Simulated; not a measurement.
## The self-interstitial O_i (8-fold void) in SiO2 (P3_121) at charge 0

One charge state (0) of a self-interstitial in SiO2 (P3_121), run in a cell of 72 host atoms with 1 O put in.

Calculated with an electronic-structure code; plane-wave PAW DFT, r2SCAN and PBEsol; relaxation and single points of a defect supercell.

### Step 1. The structure

The cell holds 73 atoms: 24 Si and 49 O. Cell: a = 9.842 Å, b = 9.842 Å, c = 10.833 Å, α = 90.0°, β = 90.0°, γ = 120.0°. It derives from SiO2 (space group P3_121). Nearest the centre at fractional (1.000, 0.173, 0.083): O73 at 0.00 Å, O54 at 2.26 Å, O6 at 2.26 Å, O59 at 2.27 Å, O7 at 2.27 Å, O13 at 2.39 Å, O44 at 2.39 Å, Si1 at 2.47 Å.

Screening for the image-charge correction: ε∞ = (2.49, 2.49, 2.52), ε0 = (4.64, 4.64, 4.86), computed on the host (DFPT, PBEsol, on the r2SCAN cell), and a cell off the functional's own equilibrium shifts the ionic part.

The cell's shortest repeat is 9.8 Å.

### Step 2. Relaxing the atoms, r2SCAN

Each atom starts 0.05 Å or so off its site in a random direction: a symmetric start keeps its symmetry, and would miss off-centre moves and Jahn–Teller distortions. Forces are taken at one point at (¼, ¼, ¼).

A first try with fixed occupations did not converge (60 cycles in all, 55 s). This run has a Fermi–Dirac width of 0.01 eV.

q0.relax_smeared/input.yaml reads:

```yaml
crystal:
  lattice:
    - [9.84220413, 0.0, 0.0]
    - [-4.92110207, 8.52359881, 0.0]
    - [0.0, 0.0, 10.83306953]
  atoms:
    - { symbol: Si, position: [0.26551436, 0.26551436, 0.0] }
    - { symbol: Si, position: [0.0, 0.23448564, 0.33333333] }
    - { symbol: Si, position: [0.23448564, 0.0, 0.16666667] }
    - { symbol: O, position: [0.13451903, 0.2066065, 0.39229212] }
    - { symbol: O, position: [0.2933935, 0.42791253, 0.05895878] }
    - { symbol: O, position: [0.07208747, 0.36548097, 0.22562545] }
    - { symbol: O, position: [0.2066065, 0.13451903, 0.10770788] }
    - { symbol: O, position: [0.36548097, 0.07208747, 0.27437455] }
    - { symbol: O, position: [0.42791253, 0.2933935, 0.44104122] }
    - { symbol: Si, position: [0.26551436, 0.26551436, 0.5] }
    - { symbol: Si, position: [0.0, 0.23448564, 0.83333333] }
    - { symbol: Si, position: [0.23448564, 0.0, 0.66666667] }
    - { symbol: O, position: [0.13451903, 0.2066065, 0.89229212] }
    - { symbol: O, position: [0.2933935, 0.42791253, 0.55895878] }
    - { symbol: O, position: [0.07208747, 0.36548097, 0.72562545] }
    - { symbol: O, position: [0.2066065, 0.13451903, 0.60770788] }
    - { symbol: O, position: [0.36548097, 0.07208747, 0.77437455] }
    - { symbol: O, position: [0.42791253, 0.2933935, 0.94104122] }
    - { symbol: Si, position: [0.26551436, 0.76551436, 0.0] }
    - { symbol: Si, position: [0.0, 0.73448564, 0.33333333] }
    - { symbol: Si, position: [0.23448564, 0.5, 0.16666667] }
    - { symbol: O, position: [0.13451903, 0.7066065, 0.39229212] }
    - { symbol: O, position: [0.2933935, 0.92791253, 0.05895878] }
    - { symbol: O, position: [0.07208747, 0.86548097, 0.22562545] }
    - { symbol: O, position: [0.2066065, 0.63451903, 0.10770788] }
    - { symbol: O, position: [0.36548097, 0.57208747, 0.27437455] }
    - { symbol: O, position: [0.42791253, 0.7933935, 0.44104122] }
    - { symbol: Si, position: [0.26551436, 0.76551436, 0.5] }
    - { symbol: Si, position: [0.0, 0.73448564, 0.83333333] }
    - { symbol: Si, position: [0.23448564, 0.5, 0.66666667] }
    - { symbol: O, position: [0.13451903, 0.7066065, 0.89229212] }
    - { symbol: O, position: [0.2933935, 0.92791253, 0.55895878] }
    - { symbol: O, position: [0.07208747, 0.86548097, 0.72562545] }
    - { symbol: O, position: [0.2066065, 0.63451903, 0.60770788] }
    - { symbol: O, position: [0.36548097, 0.57208747, 0.77437455] }
    - { symbol: O, position: [0.42791253, 0.7933935, 0.94104122] }
    - { symbol: Si, position: [0.76551436, 0.26551436, 0.0] }
    - { symbol: Si, position: [0.5, 0.23448564, 0.33333333] }
    - { symbol: Si, position: [0.73448564, 0.0, 0.16666667] }
    - { symbol: O, position: [0.63451903, 0.2066065, 0.39229212] }
    - { symbol: O, position: [0.7933935, 0.42791253, 0.05895878] }
    - { symbol: O, position: [0.57208747, 0.36548097, 0.22562545] }
    - { symbol: O, position: [0.7066065, 0.13451903, 0.10770788] }
    - { symbol: O, position: [0.86548097, 0.07208747, 0.27437455] }
    - { symbol: O, position: [0.92791253, 0.2933935, 0.44104122] }
    - { symbol: Si, position: [0.76551436, 0.26551436, 0.5] }
    - { symbol: Si, position: [0.5, 0.23448564, 0.83333333] }
    - { symbol: Si, position: [0.73448564, 0.0, 0.66666667] }
    - { symbol: O, position: [0.63451903, 0.2066065, 0.89229212] }
    - { symbol: O, position: [0.7933935, 0.42791253, 0.55895878] }
    - { symbol: O, position: [0.57208747, 0.36548097, 0.72562545] }
    - { symbol: O, position: [0.7066065, 0.13451903, 0.60770788] }
    - { symbol: O, position: [0.86548097, 0.07208747, 0.77437455] }
    - { symbol: O, position: [0.92791253, 0.2933935, 0.94104122] }
    - { symbol: Si, position: [0.76551436, 0.76551436, 0.0] }
    - { symbol: Si, position: [0.5, 0.73448564, 0.33333333] }
    - { symbol: Si, position: [0.73448564, 0.5, 0.16666667] }
    - { symbol: O, position: [0.63451903, 0.7066065, 0.39229212] }
    - { symbol: O, position: [0.7933935, 0.92791253, 0.05895878] }
    - { symbol: O, position: [0.57208747, 0.86548097, 0.22562545] }
    - { symbol: O, position: [0.7066065, 0.63451903, 0.10770788] }
    - { symbol: O, position: [0.86548097, 0.57208747, 0.27437455] }
    - { symbol: O, position: [0.92791253, 0.7933935, 0.44104122] }
    - { symbol: Si, position: [0.76551436, 0.76551436, 0.5] }
    - { symbol: Si, position: [0.5, 0.73448564, 0.83333333] }
    - { symbol: Si, position: [0.73448564, 0.5, 0.66666667] }
    - { symbol: O, position: [0.63451903, 0.7066065, 0.89229212] }
    - { symbol: O, position: [0.7933935, 0.92791253, 0.55895878] }
    - { symbol: O, position: [0.57208747, 0.86548097, 0.72562545] }
    - { symbol: O, position: [0.7066065, 0.63451903, 0.60770788] }
    - { symbol: O, position: [0.86548097, 0.57208747, 0.77437455] }
    - { symbol: O, position: [0.92791253, 0.7933935, 0.94104122] }
    - { symbol: O, position: [1.0, 0.173454, 0.083333] }
  host:
    repeats: [2, 2, 2]
    atoms:
      - { symbol: Si, position: [0.53102872, 0.53102872, 0.0] }
      - { symbol: Si, position: [0.0, 0.46897128, 0.66666667] }
      # ... 7 more atoms of the perfect host
basis:
  ecutwfc: 500
  xc_grid: 2
hamiltonian:
  xc: r2scan
  pseudopotentials: { kind: paw, paw: { folder: soft_1 } }
kpoints:
  mp_grid: { grid: [1, 1, 1], shift: [0.25, 0.25, 0.25] }
scf:
  occupations: { method: fermi_dirac, width: 0.01 }
  max_iter: 60
output:
  forces: true
  charged_corrections:
    epsilon: [2.49, 2.49, 2.52]
    static_epsilon: [4.64, 4.64, 4.86]
    defect_position: [1.0, 0.173454, 0.083333]
relax:
  f_tol: 0.02
  max_steps: 80
  random_displacement: { amplitude: 0.05, seed: 1936 }
checkpoint:
  write: "../q0.relax_smeared.run"
  compress: false
  write_wavefunctions: true
  write_every: 100000
```

Launch:

```console
$ dft run input.yaml --threads 8 --pin off --max-ram 22609MiB --backend cpu --events-out ev --progress --plain --runs-dir out
```

Numbers of over 12 decimals in the logs are rounded to 6 here.

The program printed:

```text
[... repeated set-up lines and file paths are left out, and long positions are rounded to six places ...]
Engine: dft, aarch64-unknown-linux-gnu
Pseudopotentials: kind: paw
Pseudopotential: Si, paw, valence charge 4, recommended cutoff 500 eV (meta_gga), soft_1/Si.paw
Pseudopotential: O, paw, valence charge 6, recommended cutoff 500 eV (meta_gga), soft_1/O.paw
Functional definition: r2SCAN
  parameter k0 = 0.174
  parameter k1 = 0.065
  parameter a1 = 4.9479
  exchange = r2scan_x(k0 = k0, k1 = k1, a1 = a1)
  correlation = r2scan_c
Crystal: 73 atoms, lattice volume = 908.797 Å³
Basis set: ecut = 500 eV, 23025 PW (Γ), exchange–correlation on 144×144×160 points (8 copies of the dense FFT grid, shifted against one another)
Bands: 268, of which v1, the nominal top of the filled ones, is band 195 counted from 1 (194 counted from 0)
Symmetry: 1 space group operations
k-points: 1
Non-local potential: Si, projectors of the file, l = 0: 2, l = 1: 2, l = 2: 1
Non-local potential: O, projectors of the file, l = 0: 2, l = 1: 2, l = 2: 1
PAW form: soft (Blöchl's): semilocal exchange-correlation on the pseudo side does not see the compensation charge
PAW frozen core: Si, regenerated for the run's functional (the file was generated under x = pbe(κ = 0.804, μ = 0.219515), c = pbe(β = 0.066725))
PAW frozen core: O, regenerated for the run's functional (the file was generated under x = pbe(κ = 0.804, μ = 0.219515), c = pbe(β = 0.066725))
PAW one-centre angular grid: Si, 302 points (default); XC on 160 Gauss nodes
PAW one-centre angular grid: O, 302 points (default); XC on 160 Gauss nodes
Initial density: superposition of atomic densities (chi_scale 0.1, normalization cell, long waves kept (reshape's long-wave potential 0.19 eV rms))
Initial wavefunctions: pseudopotential atomic-orbital guess
Functional: x = r2scan, c = r2scan; τ floored in thin density (d = 2e-4 eV/Å³)
SCF iter   1: F=—  HF=-43310.187802 eV  |F-HF|=—  |Δ(HF+E_count)|=         —  Δρ=1.35e-1  dr2=1.49e2  dr2_τ=1.70e1  ethr=3.10e-3  ⟨swp⟩=6.0  Hψ=1194  notcnv=0  defer=24
preconditioner: auto → Resta (q_TF=auto, 2.370 Å⁻¹)  ε∞=2.9  [insulator: Δε(μ)=0.047 eV  Ē_g=15.170 eV  σ=0.010 eV  W_gap=0.83  n_scr=212 (ndim 8)  ℏωp=21.1 eV  f_vac=0.005  D(μ)=31.56/eV (n_scr^D=236)  ε∞_Penn≈2.9]
SCF iter   2: F=—  HF=-43276.250583 eV  |F-HF|=—  |Δ(HF+E_count)|=    3.39e1  Δρ=5.50e-2  dr2=1.29e1  dr2_τ=3.26e0  ethr=3.10e-3  ⟨swp⟩=4.0  Hψ=660  notcnv=0  defer=68
SCF iter   3: F=—  HF=-43279.333048 eV  |F-HF|=—  |Δ(HF+E_count)|=    3.08e0  Δρ=3.88e-2  dr2=6.14e0  dr2_τ=5.45e-1  ethr=3.10e-3  ⟨swp⟩=2.0  Hψ=461  notcnv=0  defer=68
SCF iter   4: F=—  HF=-43279.350773 eV  |F-HF|=—  |Δ(HF+E_count)|=   1.77e-2  Δρ=3.14e-2  dr2=3.50e0  dr2_τ=2.82e-1  ethr=1.58e-3  ⟨swp⟩=2.0  Hψ=461  notcnv=0  defer=68
SCF iter   5: F=—  HF=-43279.415556 eV  |F-HF|=—  |Δ(HF+E_count)|=   6.48e-2  Δρ=2.27e-2  dr2=1.67e0  dr2_τ=1.35e-1  ethr=8.96e-4  ⟨swp⟩=2.0  Hψ=352  notcnv=0  defer=68
SCF iter   6: F=—  HF=-43279.370417 eV  |F-HF|=—  |Δ(HF+E_count)|=   4.51e-2  Δρ=1.62e-2  dr2=8.20e-1  dr2_τ=3.42e-2  ethr=4.29e-4  ⟨swp⟩=1.0  Hψ=309  notcnv=0  defer=68
SCF iter   7: F=—  HF=-43279.366500 eV  |F-HF|=—  |Δ(HF+E_count)|=   3.92e-3  Δρ=7.56e-3  dr2=1.72e-1  dr2_τ=1.59e-2  ethr=2.10e-4  ⟨swp⟩=2.0  Hψ=203  notcnv=0  defer=68
SCF iter   8: F=—  HF=-43279.371751 eV  |F-HF|=—  |Δ(HF+E_count)|=   5.25e-3  Δρ=5.79e-3  dr2=9.72e-2  dr2_τ=8.71e-3  ethr=4.41e-5  ⟨swp⟩=2.0  Hψ=312  notcnv=0  defer=68
SCF iter   9: F=—  HF=-43279.372387 eV  |F-HF|=—  |Δ(HF+E_count)|=   6.36e-4  Δρ=2.15e-3  dr2=1.30e-2  dr2_τ=4.41e-3  ethr=2.49e-5  ⟨swp⟩=1.0  Hψ=200  notcnv=0  defer=68
SCF iter  10: F=—  HF=-43279.373026 eV  |F-HF|=—  |Δ(HF+E_count)|=   6.39e-4  Δρ=1.44e-3  dr2=6.34e-3  dr2_τ=8.93e-4  ethr=3.34e-6  ⟨swp⟩=1.0  Hψ=200  notcnv=0  defer=68
SCF iter  11: F=—  HF=-43279.375160 eV  |F-HF|=—  |Δ(HF+E_count)|=   2.13e-3  Δρ=3.19e-3  dr2=3.20e-2  dr2_τ=1.41e-3  ethr=1.62e-6  ⟨swp⟩=2.0  Hψ=361  notcnv=0  defer=68  recentre
SCF iter  12: F=—  HF=-43279.374817 eV  |F-HF|=—  |Δ(HF+E_count)|=   3.43e-4  Δρ=2.41e-3  dr2=1.54e-2  dr2_τ=8.53e-4  ethr=1.62e-6  ⟨swp⟩=2.0  Hψ=361  notcnv=0  defer=68
SCF iter  13: F=—  HF=-43279.374877 eV  |F-HF|=—  |Δ(HF+E_count)|=   5.96e-5  Δρ=2.20e-3  dr2=1.29e-2  dr2_τ=5.58e-4  ethr=1.62e-6  ⟨swp⟩=1.0  Hψ=200  notcnv=0  defer=68
SCF iter  14: F=—  HF=-43279.374840 eV  |F-HF|=—  |Δ(HF+E_count)|=   3.74e-5  Δρ=1.79e-3  dr2=8.30e-3  dr2_τ=2.26e-4  ethr=1.62e-6  ⟨swp⟩=1.0  Hψ=200  notcnv=0  defer=68
SCF iter  15: F=—  HF=-43279.374778 eV  |F-HF|=—  |Δ(HF+E_count)|=   6.12e-5  Δρ=1.26e-3  dr2=4.54e-3  dr2_τ=1.54e-4  ethr=1.62e-6  ⟨swp⟩=1.0  Hψ=200  notcnv=0  defer=68
SCF iter  16: F=—  HF=-43279.374738 eV  |F-HF|=—  |Δ(HF+E_count)|=   4.07e-5  Δρ=6.92e-4  dr2=1.25e-3  dr2_τ=4.79e-5  ethr=1.16e-6  ⟨swp⟩=1.0  Hψ=200  notcnv=0  defer=68
SCF iter  17: F=—  HF=-43279.374724 eV  |F-HF|=—  |Δ(HF+E_count)|=   1.37e-5  Δρ=3.49e-4  dr2=3.07e-4  dr2_τ=1.04e-5  ethr=3.21e-7  ⟨swp⟩=1.0  Hψ=200  notcnv=0  defer=68
SCF iter  18: F=-43279.374718 eV  HF=-43279.374720 eV  |F-HF|=1.28e-6  |Δ(HF+E_count)|=   4.30e-6  Δρ=3.41e-5  dr2=3.62e-6  dr2_τ=1.59e-7  ethr=2.56e-9  ⟨swp⟩=3.0  Hψ=655  notcnv=0
SCF 1 converged in 18 iterations: F = -43279.374718 eV  dr2 = 3.62e-6
  greatest PAW one-centre occupation: 0.899 electrons in one spin orbital (limit 2), on the O atom at site 72 (counted from 0), in its partial waves of l = 0
relax step   1: F+E_penalty+E_count = -43279.37471830 eV  Δ(F+E_penalty+E_count) = +0.000e0 eV  max|allowed force component| = 4.225e0 eV/Å  Δτ_max = 0.0000 Å  (18 SCF iters, dr2 threshold 1.00e-5 eV, accepted)
[... the SCF cycles and remarks between the steps are left out from here to the last step ...]
relax step   2: F+E_penalty+E_count = -43281.50737188 eV  Δ(F+E_penalty+E_count) = -2.133e0 eV  max|allowed force component| = 2.619e0 eV/Å  Δτ_max = 0.1234 Å  (13 SCF iters, dr2 threshold 1.00e-4 eV, accepted)
relax step   3: F+E_penalty+E_count = -43283.27064590 eV  Δ(F+E_penalty+E_count) = -1.763e0 eV  max|allowed force component| = 1.426e0 eV/Å  Δτ_max = 0.1962 Å  (8 SCF iters, dr2 threshold 1.00e-4 eV, accepted)
relax step   4: F+E_penalty+E_count = -43284.00548058 eV  Δ(F+E_penalty+E_count) = -7.348e-1 eV  max|allowed force component| = 1.555e0 eV/Å  Δτ_max = 0.1914 Å  (6 SCF iters, dr2 threshold 1.00e-4 eV, accepted)
relax step   5: F+E_penalty+E_count = -43284.52050725 eV  Δ(F+E_penalty+E_count) = -5.150e-1 eV  max|allowed force component| = 7.823e-1 eV/Å  Δτ_max = 0.1954 Å  (7 SCF iters, dr2 threshold 1.00e-4 eV, accepted)
[...]
relax step  14: F+E_penalty+E_count = -43285.35520871 eV  Δ(F+E_penalty+E_count) = -2.499e-2 eV  max|allowed force component| = 3.048e0 eV/Å  Δτ_max = 0.1991 Å  (7 SCF iters, dr2 threshold 1.00e-4 eV, accepted)
relax step  15: F+E_penalty+E_count = -43285.47769093 eV  Δ(F+E_penalty+E_count) = -1.225e-1 eV  max|allowed force component| = 6.116e-1 eV/Å  Δτ_max = 0.0969 Å  (6 SCF iters, dr2 threshold 1.00e-4 eV, accepted)
relax step  16: F+E_penalty+E_count = -43285.63621067 eV  Δ(F+E_penalty+E_count) = -1.585e-1 eV  max|allowed force component| = 5.329e-1 eV/Å  Δτ_max = 0.2000 Å  (7 SCF iters, dr2 threshold 2.34e-5 eV, accepted)
relax step  17: F+E_penalty+E_count = -43285.63154025 eV  Δ(F+E_penalty+E_count) = +4.670e-3 eV  max|allowed force component| = 2.916e0 eV/Å  Δτ_max = 0.1930 Å  (6 SCF iters, dr2 threshold 1.77e-5 eV, rejected (line search))
relax step  18: F+E_penalty+E_count = -43285.74371930 eV  Δ(F+E_penalty+E_count) = -1.075e-1 eV  max|allowed force component| = 5.592e-1 eV/Å  Δτ_max = 0.0953 Å  (9 SCF iters, accepted)
relax step  19: F+E_penalty+E_count = -43285.87739194 eV  Δ(F+E_penalty+E_count) = -1.337e-1 eV  max|allowed force component| = 7.871e-1 eV/Å  Δτ_max = 0.0974 Å  (6 SCF iters, dr2 threshold 1.00e-4 eV, accepted)
relax step  20: F+E_penalty+E_count = -43286.02501170 eV  Δ(F+E_penalty+E_count) = -1.476e-1 eV  max|allowed force component| = 9.102e-1 eV/Å  Δτ_max = 0.1463 Å  (6 SCF iters, dr2 threshold 1.00e-4 eV, accepted)
relax step  21: F+E_penalty+E_count = -43286.04416738 eV  Δ(F+E_penalty+E_count) = -1.916e-2 eV  max|allowed force component| = 1.318e0 eV/Å  Δτ_max = 0.2000 Å  (7 SCF iters, dr2 threshold 1.00e-4 eV, accepted)
relax step  22: F+E_penalty+E_count = -43286.14077406 eV  Δ(F+E_penalty+E_count) = -9.661e-2 eV  max|allowed force component| = 5.960e-1 eV/Å  Δτ_max = 0.1184 Å  (6 SCF iters, dr2 threshold 1.00e-4 eV, accepted)
relax step  23: F+E_penalty+E_count = -43286.16252673 eV  Δ(F+E_penalty+E_count) = -2.175e-2 eV  max|allowed force component| = 1.248e-1 eV/Å  Δτ_max = 0.0555 Å  (5 SCF iters, dr2 threshold 7.26e-5 eV, accepted)
relax step  24: F+E_penalty+E_count = -43286.16398861 eV  Δ(F+E_penalty+E_count) = -1.462e-3 eV  max|allowed force component| = 4.322e-2 eV/Å  Δτ_max = 0.0308 Å  (7 SCF iters, dr2 threshold 9.74e-7 eV, accepted)
SCF iter   1: F=—  HF=-43286.162093 eV  |F-HF|=—  |Δ(HF+E_count)|=         —  Δρ=6.90e-4  dr2=1.24e-3  dr2_τ=1.35e-2  ethr=3.08e-6  ⟨swp⟩=6.0  Hψ=753  notcnv=0  defer=68
SCF iter   2: F=—  HF=-43286.163610 eV  |F-HF|=—  |Δ(HF+E_count)|=   1.52e-3  Δρ=3.71e-4  dr2=4.20e-4  dr2_τ=2.83e-5  ethr=3.19e-7  ⟨swp⟩=2.0  Hψ=509  notcnv=0  defer=68
SCF iter   3: F=—  HF=-43286.163654 eV  |F-HF|=—  |Δ(HF+E_count)|=   4.44e-5  Δρ=1.10e-4  dr2=7.59e-5  dr2_τ=1.30e-5  ethr=1.08e-7  ⟨swp⟩=2.0  Hψ=396  notcnv=0  defer=68
SCF iter   4: F=—  HF=-43286.164412 eV  |F-HF|=—  |Δ(HF+E_count)|=   7.58e-4  Δρ=3.25e-5  dr2=4.90e-6  dr2_τ=8.95e-7  ethr=1.95e-8  ⟨swp⟩=3.0  Hψ=396  notcnv=0  defer=68
SCF iter   5: F=—  HF=-43286.164413 eV  |F-HF|=—  |Δ(HF+E_count)|=   1.48e-6  Δρ=1.35e-5  dr2=8.35e-7  dr2_τ=8.12e-8  ethr=1.26e-9  ⟨swp⟩=3.0  Hψ=396  notcnv=0  defer=68
SCF iter   6: F=—  HF=-43286.164414 eV  |F-HF|=—  |Δ(HF+E_count)|=   6.02e-7  Δρ=5.19e-6  dr2=1.68e-7  dr2_τ=1.95e-8  ethr=2.14e-10  ⟨swp⟩=2.0  Hψ=395  notcnv=0  defer=68
SCF iter   7: F=-43286.164414 eV  HF=-43286.164414 eV  |F-HF|=1.22e-9  |Δ(HF+E_count)|=   7.57e-9  Δρ=1.11e-6  dr2=9.27e-9  dr2_τ=6.64e-10  ethr=2.56e-11  ⟨swp⟩=5.0  Hψ=811  notcnv=0
SCF 25 converged in 7 iterations: F = -43286.164414 eV  dr2 = 9.27e-9
relax step  25: F+E_penalty+E_count = -43286.16441393 eV  Δ(F+E_penalty+E_count) = -4.253e-4 eV  max|allowed force component| = 7.397e-3 eV/Å  Δτ_max = 0.0112 Å  (7 SCF iters, accepted)
NSCF: frozen V_eff on 1 k-points
the band table was solved once a step of the walk had ended and its energy, with any forces and stress, was formed, with the checks that follow a solve (1288 applications of the Hamiltonian). They found nothing against the state; [...]
iter 1 solved again at ethr=2.38e-12 eV; its pass at ethr=3.10e-3 eV (dr2=9.27e-9 eV) is discarded
SCF iter   1: F=—  HF=-43286.164414 eV  |F-HF|=—  |Δ(HF+E_count)|=         —  Δρ=1.11e-6  dr2=9.27e-9  dr2_τ=6.61e-10  ethr=2.38e-12  ⟨swp⟩=3.0  Hψ=946  notcnv=0
SCF iter   2: F=-43286.164414 eV  HF=-43286.164414 eV  |F-HF|=1.34e-9  |Δ(HF+E_count)|=   1.37e-9  Δρ=5.65e-7  dr2=2.95e-9  dr2_τ=9.96e-11  ethr=2.38e-12  ⟨swp⟩=3.0  Hψ=598  notcnv=0
SCF 26 converged in 2 iterations: F = -43286.164414 eV  dr2 = 2.95e-9
NSCF: frozen V_eff on 1 k-points
the band table was solved once a step of the walk had ended and its energy, with any forces and stress, was formed, with the checks that follow a solve (938 applications of the Hamiltonian). They found nothing against the state; [...]
SCF converged after 2 iterations
Free energy (F): -43286.164414 eV
Harris-Foulkes:  -43286.164414 eV  (|F-HF|=1.34e-9)
Internal energy: -43286.164414 eV  (E = F + TS)
E sigma→0 (E₀):  -43286.164414 eV
Fermi energy:    5.689735 eV
--- Per-component energies (eV) ---
  E_band       = -1945.520444
  E_kinetic    = 9572.603315
  E_local      = -23756.004539  (includes V_loc(G=0)·N_el)
  E_nonlocal   = 3044.100614
  E_hartree    = 8719.025017
  E_xc         = -4793.444181
  E_vxc        = -6326.579081  (∫ρ·V_xc dr)
  E_paw        = -20568.032718  (= ΣΔE_a)
  E_vpaw       = -2313.482801  (= ΣTr[D̂ρ^β])
  E_aug_tail   = 0.013878  (compensation charges beyond the density's cutoff)
  E_vtau       = 395.778224  (kinetic-family band-sum trace: ∫τ·v_τ [+ j·A + Jᵃ·Aᵃ] dr)
  E_ewald      = -15501.026291
  E_core_change = -3.399510  (= ΣΔE_core)
  E_smearing   = -0.000000  (= −TS)
  E_closure    = 0.000000  (closes the sum)
  Σ components = -43286.164414   (vs F -43286.164414, Δ=0.00e0)
--- Forces (eV/Å), atoms counted from 1 ---
  atom   1  Si     0.00028577     0.00348585     0.00405201
  atom   2  Si     0.00070620    -0.00051643     0.00144857
  [... 2 atoms left out ...]
  atom   5  O      0.00314329    -0.00128488    -0.00171343
  atom   6  O      0.00088407     0.00141206    -0.00022506
  atom   7  O      0.00041025     0.00013262    -0.00123752
  [... 5 atoms left out ...]
  atom  13  O      0.00086792    -0.00143587     0.00124293
  [... 25 atoms left out ...]
  atom  39  Si     0.00038073    -0.00239496     0.00343100
  [... 4 atoms left out ...]
  atom  44  O      0.00070554     0.00078147    -0.00003288
  [... 9 atoms left out ...]
  atom  54  O      0.00384723     0.00015572    -0.00515633
  [... 4 atoms left out ...]
  atom  59  O     -0.00000136    -0.00098265    -0.00150954
  [... 13 atoms left out ...]
  atom  73  O     -0.00740609    -0.00030679     0.00110847
  max |Σ_I F_I| component: 8.81e-4 eV/Å
--- Band table (eV) ---
  k-point 0: bands = ["-19.7190", "-18.0870", "-17.9755", "-17.9323", [... 260 left out ...] "14.9999", "15.0542", "15.0988", "15.1771"]
--- Relaxed structure (25 steps of the walk, 23 accepted, 0 SCFs on fresh bases) ---
  F+E_penalty+E_count = -43286.16441393 eV   max|allowed force component| = 7.397e-3 eV/Å
  atoms:
    - { symbol: Si, position: [0.265796, 0.261077, -0.000327] }
    - { symbol: Si, position: [0.001115, 0.230490, 0.337687] }
    [... 2 atoms left out ...]
    - { symbol: O, position: [0.289496, 0.421501, 0.059265] }
    - { symbol: O, position: [0.072597, 0.362109, 0.231303] }
    - { symbol: O, position: [0.204942, 0.129039, 0.106599] }
    [... 5 atoms left out ...]
    - { symbol: O, position: [0.140937, 0.202319, 0.886857] }
    [... 25 atoms left out ...]
    - { symbol: Si, position: [0.728002, -0.003887, 0.174202] }
    [... 4 atoms left out ...]
    - { symbol: O, position: [0.864804, 0.068961, 0.277756] }
    [... 9 atoms left out ...]
    - { symbol: O, position: [0.984303, 0.360119, 0.889208] }
    [... 4 atoms left out ...]
    - { symbol: O, position: [0.784409, 0.929452, 0.060418] }
    [... 13 atoms left out ...]
    - { symbol: O, position: [0.916277, 0.260691, -0.001305] }
```

The job ended after 5.6 min (8 threads of Arm Neoverse V2, shared host; peak memory 2.2 GiB; 37 min of CPU time).

(Part 1 of 2 ends here.)

[Logs are printed without paths, hosts, clocks, repeated set-up lines and the standing remarks that a program may print on its own settings, such as how far it seeks lower states.]

[Hosts, paths, dates, database ids (printed as entryN), source tags and the programs' standing remarks are cut or masked in the printed files.]

[A defect's name tells the site on which it was built; relaxed atoms can leave that site.]

[For some hosts the program warned that the k-mesh of the response run may be too coarse for force constants and the static dielectric constant; such warnings are not shown here.]
